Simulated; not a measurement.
# Formation energy and levels of the vacancy V_B in BP (F-43m), part 2 of 2

Charge states of V_B in BP (F-43m), set against the band edges. Model: a cell of 64 host atoms with 1 B taken out.

Place-levels on r2SCAN runs: charge-transition levels and formation energies with image-charge correction and potential alignment at the atomic sites; PAW set soft_1.

So far: The structure; The runs of each charge state.

## (3) Placing the levels, r2SCAN

A charged cell interacts with its images and the background, and its potential has another zero than the host's. place-levels removes the first by a point-charge model, screened by the static dielectric constant since the ions have relaxed around the charge, and the second by comparing potentials at atoms far from the defect.

The host is a run of the defect-free crystal in the same cutoffs, grids and k-points, so that basis and sampling errors cancel in part in the differences. The host is run in a cell of 8 atoms on a matching mesh. Its band edges are searched through the zone by a band path, so the gap is smaller than, or equal to, that on the mesh. Chemical potentials are energies per atom of B (alpha-rhombohedral (B12)), run with the same functional and cutoff.

levels.point.yaml reads:

```yaml
host:
  run: host.point.run
states: [qm3.point.run, qm2_M1.point.run, qm1.point.run, q0_M1.point.run, qp1.point.run, qm1_M2.point.run, qp1_M2.point.run]
geometry_from:
  qm3.point.run: qm3.relax.run
  qm2_M1.point.run: qm2_M1.relax.run
  qm1.point.run: qm1.relax.run
  q0_M1.point.run: q0_M1.relax.run
  qp1.point.run: qp1.relax.run
  qm1_M2.point.run: qm1_M2.relax.run
  qp1_M2.point.run: qp1_M2.relax.run
  host.point.run: host.relax.run
chemical_potentials:
  B:
    energy: -156.554104
    dataset: <sha256 of the dataset>
epsilon: 9.31
static_epsilon: 9.42
vertical:
  - { from: qm3.point.run, to: qm3.point_neutral.run }
  - { from: qm2_M1.point.run, to: qm2_M1.point_neutral.run }
  - { from: qm1.point.run, to: qm1.point_neutral.run }
  - { from: qp1.point.run, to: qp1.point_neutral.run }
  - { from: qm1_M2.point.run, to: qm1_M2.point_neutral.run }
  - { from: qp1_M2.point.run, to: qp1_M2.point_neutral.run }
```

Started as:

```console
$ dft place-levels levels.point.yaml -- --threads 4 --pin off --max-ram 7536MiB
```

The log of the run:

```text
[... repeated set-up lines and file paths are left out, and long positions are rounded to six places ...]
(+1/0) 0.075 eV above the valence edge, 1.292 eV under the conduction edge
(0/-1) 0.508 eV above the valence edge, 0.859 eV under the conduction edge
(-1/-2) 1.338 eV above the valence edge, 0.029 eV under the conduction edge
(-2/-3) 1.370 eV above the valence edge (+1.774 eV without the band-filling correction), in the conduction band
formation energy of charge +1: +4.342 eV with the Fermi level at the valence edge
formation energy of charge 0: +4.417 eV with the Fermi level at the valence edge
formation energy of charge -1: +4.926 eV with the Fermi level at the valence edge
formation energy of charge -2: +6.264 eV with the Fermi level at the valence edge
formation energy of charge -3: +7.635 eV with the Fermi level at the valence edge
vertical -3 to 0: no energy, since no alignment is typed
  the change from vertical[0].from (qm3.point.run) to vertical[0].to (qm3.point_neutral.run): by its potential at epsilon 9.31 it stands at 0.510 0.509 0.510, with an rms radius of about 3.5 Å (2.0 2.0 2.0 Å across the planes of the cell's vectors); [...]
vertical -2 to 0: no energy, since no alignment is typed
  the change from vertical[1].from (qm2_M1.point.run) to vertical[1].to (qm2_M1.point_neutral.run): by its potential at epsilon 9.31 it stands at 0.498 0.505 0.501, with an rms radius of about 3.5 Å (2.0 2.0 2.1 Å across the planes of the cell's vectors); [...]
vertical -1 to 0: no energy, since no alignment is typed
  the change from vertical[2].from (qm1.point.run) to vertical[2].to (qm1.point_neutral.run): by its potential at epsilon 9.31 it stands at 0.503 0.503 0.504, with an rms radius of about 3.7 Å (2.2 2.2 1.9 Å across the planes of the cell's vectors); [...]
vertical +1 to 0: no energy, since no alignment is typed
  the change from vertical[3].from (qp1.point.run) to vertical[3].to (qp1.point_neutral.run): by its spins about the atoms it stands at 0.536 0.565 0.582, with an rms radius of about 3.6 Å (2.1 2.1 2.1 Å across the planes of the cell's vectors); [...]
vertical -1 to 0: no energy, since no alignment is typed
  the change from vertical[4].from (qm1_M2.point.run) to vertical[4].to (qm1_M2.point_neutral.run): by its spins about the atoms it stands at 0.395 0.395 0.495, with an rms radius of about 3.5 Å (2.0 2.0 2.2 Å across the planes of the cell's vectors); [...]
vertical +1 to 0: no energy, since no alignment is typed
  the change from vertical[5].from (qp1_M2.point.run) to vertical[5].to (qp1_M2.point_neutral.run): by its spins about the atoms it stands at 0.491 0.518 0.492, with an rms radius of about 3.3 Å (1.9 1.9 1.9 Å across the planes of the cell's vectors); [...]
  edges by r2scan, gap 1.368 eV; the host is sampled to repeats of 25.66 Å
  the defect's cells are sampled to repeats of 25.66 Å, like sampling
  charge +1: -29182.3785 eV with its correction of -0.055 eV, at epsilon 9.42, aligned at sites: -0.2940 eV, mean over 35 atomic sites at or beyond 4.54 Å from the host's site at [0.4999, 0.4999, 0.4999] by the defect at [0.5000, 0.5000, 0.5000], with [...]
  charge 0: +0.000 eV for its dipole among its images, +0.003 omitted
  states[3] (q0_M1.point.run): levels filled in part (TS 0.004 eV): its energy is of no whole electron's
  charge -1: -29163.2569 eV with its correction of +0.382 eV, at epsilon 9.42, aligned at sites: -0.1433 eV, mean over 35 atomic sites at or beyond 4.54 Å from the host's site at [0.4999, 0.4999, 0.4999] by the defect at [0.5000, 0.5000, 0.5000], with [...]
  charge -2: -29152.6495 eV with its correction of +1.140 eV, at epsilon 9.42, aligned at sites: -0.0919 eV, mean over 35 atomic sites at or beyond 4.54 Å from the host's site at [0.4999, 0.4999, 0.4999] by the defect at [0.5000, 0.5000, 0.5000], with [...]
  states[1] (qm2_M1.point.run): levels filled in part (TS 0.003 eV): its energy is of no whole electron's
  charge -3: -29141.6069 eV with its correction of +2.279 eV, at epsilon 9.42, aligned at sites: -0.0425 eV, mean over 35 atomic sites at or beyond 4.54 Å from the host's site at [0.4999, 0.4999, 0.4999] by the defect at [0.5000, 0.5000, 0.5000], with [...]
  charge +1: states[6] (qp1_M2.point.run) stands 0.171 eV higher, with a moment of 2.00 μB against 0.00
  states[6] (qp1_M2.point.run): levels filled in part (TS 0.005 eV): its energy is of no whole electron's
  charge -1: states[2] (qm1.point.run) stands 0.174 eV higher, with a moment of 0.00 μB against 2.00
  of states[4] (qp1.point.run): it parts from the run at its places by a charge that spreads by about 2.1 Å along one vector (1.6 Å or more is wide), by the spins about the atoms, where the cell does not tell a trapped carrier from a band state. [...]
  of states[3] (q0_M1.point.run): its displacements don't fall off away from the defect: farther atoms stand 0.012 Å off the host's places. [...]
  of states[5] (qm1_M2.point.run): it parts from the run at its places by a charge that spreads by about 2.2 Å along one vector (1.6 Å or more is wide), by the spins about the atoms, where the cell does not tell a trapped carrier from a band state. [...]
  of states[1] (qm2_M1.point.run): it parts from the run at its places by a charge that spreads by about 2.1 Å along one vector (1.6 Å or more is wide), by its potential at epsilon 9.31, taken for that of held ions (one typed too small widens it), where the [...]
  of states[0] (qm3.point.run): it parts from the run at its places by a charge that spreads by about 2 Å along one vector (1.6 Å or more is wide), by its potential at epsilon 9.31, taken for that of held ions (one typed too small widens it), where the cell [...]
  of states[6] (qp1_M2.point.run): it parts from the run at its places by a charge that spreads by about 1.9 Å along one vector (1.6 Å or more is wide), by the spins about the atoms, where the cell does not tell a trapped carrier from a band state. [...]
  of states[2] (qm1.point.run): it parts from the run at its places by a charge that spreads by about 2.2 Å along one vector (1.6 Å or more is wide), by its potential at epsilon 9.31, taken for that of held ions (one typed too small widens it), where the cell [...]
  of vertical[0].from (qm3.point.run): its sublattices stand up to 0.0020 Å off the host's, which by the two runs' forces adds about -0.01 eV to its energy against the host's, and moves the band edges: relax the crystal first, and build the cells on it; [...]
  vertical[0].to (qm3.point_neutral.run): levels filled in part (TS 0.006 eV): its energy is of no whole electron's
  of vertical[0].to (qm3.point_neutral.run): stability_check_not_made
  vertical[1].from (qm2_M1.point.run): levels filled in part (TS 0.003 eV): its energy is of no whole electron's
  of vertical[1].from (qm2_M1.point.run): stability_check_not_made; [...]
  vertical[1].to (qm2_M1.point_neutral.run): levels filled in part (TS 0.001 eV): its energy is of no whole electron's
  of vertical[1].to (qm2_M1.point_neutral.run): stability_check_not_made
  of vertical[2].from (qm1.point.run): it parts from the run at its places by a charge that spreads by about 2.2 Å along one vector (1.6 Å or more is wide), by its potential at epsilon 9.31, taken for that of held ions (one typed too small widens it), where [...]
  of vertical[2].to (qm1.point_neutral.run): stability_check_not_made
  of vertical[3].from (qp1.point.run): its displacements don't fall off away from the defect: farther atoms stand 0.017 Å off the host's places. [...]
  vertical[3].to (qp1.point_neutral.run): levels filled in part (TS 0.004 eV): its energy is of no whole electron's
  of vertical[3].to (qp1.point_neutral.run): its displacements don't fall off away from the defect: farther atoms stand 0.017 Å off the host's places. [...]
  of vertical[4].from (qm1_M2.point.run): stability_check_not_made; [...]
  vertical[4].to (qm1_M2.point_neutral.run): levels filled in part (TS 0.004 eV): its energy is of no whole electron's
  of vertical[4].to (qm1_M2.point_neutral.run): it set out from the moments of a save, which an earlier run chose (saved_moments_taken); stability_check_not_made
  vertical[5].from (qp1_M2.point.run): levels filled in part (TS 0.005 eV): its energy is of no whole electron's
  of vertical[5].from (qp1_M2.point.run): its moments are held at its close (magnetization.spin_locking), by a field of 0.060 eV a Bohr magneton, and its energy and levels are of the state that this holds: a run that lets them go can end lower; [...]
  vertical[5].to (qp1_M2.point_neutral.run): levels filled in part (TS 0.004 eV): its energy is of no whole electron's
  of vertical[5].to (qp1_M2.point_neutral.run): it set out from the moments of a save, which an earlier run chose (saved_moments_taken); stability_check_not_made
```

Run time: 0.57 s. Hardware: 4 threads of Intel Xeon 6975P-C (Granite Rapids), shared host.

Levels between the charges placed, in eV above the valence top:

```csv
,gap (eV),(+1/0),(0/−1),(−1/−2),(−2/−3)
r2SCAN,1.37,0.08,0.51,1.34,1.37
```

Corrections by state:

| charge | moment (μB) | image terms and alignment (eV) | band filling (eV) | ε used | over the lowest of its charge, as the program ranks them, band filling apart (eV) |
| --- | --- | --- | --- | --- | --- |
| +1 | 0.0 | -0.055 | - | 9.42 | 0.000 |
| 0 | 1.0 | 0.000 | - | - | 0.000 |
| −1 | 2.0 | 0.382 | - | 9.42 | 0.000 |
| −2 | 1.0 | 1.140 | - | 9.42 | 0.000 |
| −3 | 0.0 | 2.279 | -0.403 | 9.42 | 0.000 |
| +1 | 2.0 | -0.029 | - | 9.42 | 0.171 |
| −1 | 0.0 | 0.386 | - | 9.42 | 0.174 |

The charged structures listed were also run neutral, and place-levels reads from each pair, by the potential or the spins, how wide the charge is by which they differ; that can be the carrier of either run.

```csv
charge,rms radius (Å),spread where it is widest against the cell (Å),wide from (Å),reading
+1,3.6,2.11,1.57,wide
−1,3.5,2.21,1.57,wide
−2,3.5,2.08,1.57,wide
−3,3.5,1.99,1.57,wide
```

The neutral runs of these pairs need not share the spin of the lowest neutral state, and very wide values only mean spread over the cell.

From the program's caveats on the states, each cut to its opening words:

- charge +1: it parts from the run at its places by a charge that spreads by about 2.1 Å along one vector (1.6 Å or more is wide), by the spins about the atoms, where the [...]
- charge +1: its alignment with the host at atomic sites is doubtful: the mean over the far sites moves by +0.0647 eV from their farther parts to their nearer, more than [...]
- charge +1: the host's ions (past the first shell or, of a walk that freed a part, those that it held) aren't shown at rest: they stand up to 0.046 Å off their sites, 4.22 [...]
- charge +1: its displacements don't fall off away from the defect: farther atoms stand 0.017 Å off the host's places
- charge 0 (1 μB): its displacements don't fall off away from the defect: farther atoms stand 0.012 Å off the host's places
- charge 0 (1 μB), −1 (2 μB), −2 (1 μB), +1 (2 μB): flagged: stability check not made
- charge −1 (2 μB): it parts from the run at its places by a charge that spreads by about 2.2 Å along one vector (1.6 Å or more is wide), by the spins about the atoms, where the [...]
- charge −1 (2 μB): the host's ions (past the first shell or, of a walk that freed a part, those that it held) aren't shown at rest: they stand up to 0.031 Å off their sites, 2.87 [...]
- charge −2 (1 μB): it parts from the run at its places by a charge that spreads by about 2.1 Å along one vector (1.6 Å or more is wide), by its potential at epsilon 9.31, taken [...]
- charge −2 (1 μB): the host's ions (past the first shell or, of a walk that freed a part, those that it held) aren't shown at rest: they stand up to 0.051 Å off their sites, 2.54 [...]
- charge −3: it parts from the run at its places by a charge that spreads by about 2 Å along one vector (1.6 Å or more is wide), by its potential at epsilon 9.31, taken for [...]
- charge −3: a band-filling correction moves a carrier to the host's band edge, which changes its energy by -0.403 eV
- charge −3: its alignment with the host at atomic sites is doubtful: the mean over the far sites moves by -0.0787 eV from their farther parts to their nearer, more than [...]
- charge −3: its sublattices stand up to 0.0020 Å off the host's, which by the two runs' forces adds about -0.01 eV to its energy against the host's, and moves the band [...]

The host's formation energy from the elements is -0.484 eV per atom; it sets how far the chemical potentials can move.

Limit set by the element alone; other compounds of these elements are not counted. Chemical potentials from the elements' reference states: B 0.00 eV, P -0.97 eV. Formation energies (B-rich), with the Fermi level at the valence top and at the conduction bottom (gap 1.37 eV):

```
charge  at valence top (eV)  at conduction bottom (eV)  correction included (eV)
    +1                 4.34                       5.71                     -0.06
     0                 4.42                       4.42                      0.00
    −1                 4.93                       3.56                      0.38
    −2                 6.26                       3.53                      1.14
    −3                 7.63                       3.53                      1.88
```

```tsv
Fermi level (eV)	lowest formation energy (eV)
0.00	4.34
0.12	4.42
0.25	4.42
0.37	4.42
0.50	4.42
0.62	4.30
0.75	4.18
0.87	4.06
1.00	3.93
1.12	3.81
1.24	3.68
1.37	3.53
```

Limit set by the element alone; other compounds of these elements are not counted. Chemical potentials from the elements' reference states: P 0.00 eV, B -0.97 eV. Formation energies (P-rich), with the Fermi level at the valence top and at the conduction bottom (gap 1.37 eV):

| charge | at valence top (eV) | at conduction bottom (eV) | correction included (eV) |
| --- | --- | --- | --- |
| +1 | 3.37 | 4.74 | -0.06 |
| 0 | 3.45 | 3.45 | 0.00 |
| −1 | 3.96 | 2.59 | 0.38 |
| −2 | 5.30 | 2.56 | 1.14 |
| −3 | 6.67 | 2.56 | 1.88 |

```
Fermi level (eV)  lowest formation energy (eV)
            0.00                          3.37
            0.12                          3.45
            0.25                          3.45
            0.37                          3.45
            0.50                          3.45
            0.62                          3.34
            0.75                          3.21
            0.87                          3.09
            1.00                          2.96
            1.12                          2.84
            1.24                          2.71
            1.37                          2.56
```

## (4) The same at the relaxations' own k-points

The relaxations' own energies give the levels at their sampling, for comparison.

levels.relax_mesh.yaml reads:

```yaml
host:
  run: host.relax.run
states: [qm3.relax.run, qm2_M1.relax.run, qm1.relax.run, q0_M1.relax.run, qp1.relax.run, qm1_M2.relax.run, qp1_M2.relax.run]
chemical_potentials:
  B:
    energy: -156.554104
    dataset: <sha256 of the dataset>
```

Started as:

```console
$ dft place-levels levels.relax_mesh.yaml -- --threads 4 --pin off --max-ram 7536MiB
```

The log of the run:

```text
(+1/0) 0.030 eV beneath the valence edge, in the valence band
(0/-1) 0.453 eV above the valence edge, 0.901 eV under the conduction edge
(-1/-2) 1.339 eV above the valence edge, 0.015 eV under the conduction edge
[...]
formation energy of charge +1: +4.395 eV with the Fermi level at the valence edge
formation energy of charge 0: +4.365 eV with the Fermi level at the valence edge
formation energy of charge -1: +4.818 eV with the Fermi level at the valence edge
formation energy of charge -2: +6.157 eV with the Fermi level at the valence edge
formation energy of charge -3: +7.617 eV with the Fermi level at the valence edge
  edges by r2scan, gap 1.354 eV; the host is sampled to repeats of 12.83 Å
[... the lines on each state left out ...]
```

Run time: 0.15 s. Hardware: 4 threads.

Levels between neighbouring charges, in eV above the valence top:

```
                        gap (eV)  (+1/0)  (0/−1)  (−1/−2)  (−2/−3)
one point at (¼, ¼, ¼)      1.35   -0.03    0.45     1.34     1.46
  a 2×2×2 shifted mesh      1.37    0.08    0.51     1.34     1.37
```

Going from one point at (¼, ¼, ¼) to a 2×2×2 shifted mesh moves the levels that carry no band-filling term by up to 0.11 eV and formation energies against the elements by up to 0.11 eV; band-filling terms, which differ between samplings, are in these energies.

## (5) What came out

```
gap of the host                                                          : 1.37 eV (r2SCAN)
level (plus 1/0)                                                         : 0.08 eV above the valence top
level (0/minus 1)                                                        : 0.51 eV above the valence top
level (minus 1/minus 2)                                                  : 1.34 eV above the valence top
level (minus 2/minus 3)                                                  : 1.37 eV above the valence top, at the conduction bottom (1.77 eV above the valence top without the band-filling term)
lowest of the charges placed, just above the valence top (0.02 eV)       : +1
lowest of the charges placed, just below the conduction bottom (0.02 eV) : −2
lowest formation energy at mid-gap of the charges run, B-rich            : 4.24 eV
lowest formation energy at mid-gap of the charges run, P-rich            : 3.27 eV
```

In words: Of the charges placed (−3, −2, −1, 0 and +1), the lowest changes at 0.08 eV (+1/0), 0.51 eV (0/−1) and 1.34 eV (−1/−2) above the valence top, in a gap of 1.37 eV. (−1/−2) lies nearer to a band edge than the share of the finite-size correction in it (0.76 eV), and that correction holds for a localised charge alone. (+1/0) and (−1/−2) lie 0.08 and 0.03 eV from a band edge, less than the doubt on such levels. Charges above +1 were not placed, so these runs say nothing of levels that involve them. States placed: +1 at 0 μB and 2 μB; 0 at 1 μB; −1 at 2 μB and 0 μB; −2 at 1 μB; −3 at 0 μB. Other spin states or structures, where not listed, weren't placed. The program finds carriers beyond a band edge of the host and adds a band-filling term at charge −3 (-0.40 eV); steps to such a charge show no bound level, and a defect level inside a band would be read the same way. Corrections reach 2.3 eV, so the cell is small for these charges and their levels are rough. Going from one point at (¼, ¼, ¼) to a 2×2×2 shifted mesh moves the levels that carry no band-filling term by up to 0.11 eV and formation energies against the elements by up to 0.11 eV; band-filling terms, which differ between samplings, are in these energies. The program doubts the alignment of potentials for at least one state, a sign that the cell is small. Limits: r2SCAN makes the gap too small and tends to spread out bound carriers; force components of up to 0.58 eV/Å remain in a run at the final settings.

[Logs are printed without paths, hosts, clocks, repeated set-up lines and the standing remarks that a program may print on its own settings, such as how far it seeks lower states.]

[Hosts, paths, dates, database ids (printed as entryN), source tags and the programs' standing remarks are cut or masked in the printed files.]

[Where a table of states has a column of steps, it counts the stored structures, which are thinned; the runs took as many ionic steps or more.]

[A defect's name tells the site on which it was built; relaxed atoms can leave that site.]

[For some hosts the program warned that the k-mesh of the response run may be too coarse for force constants and the static dielectric constant; such warnings are not shown here.]
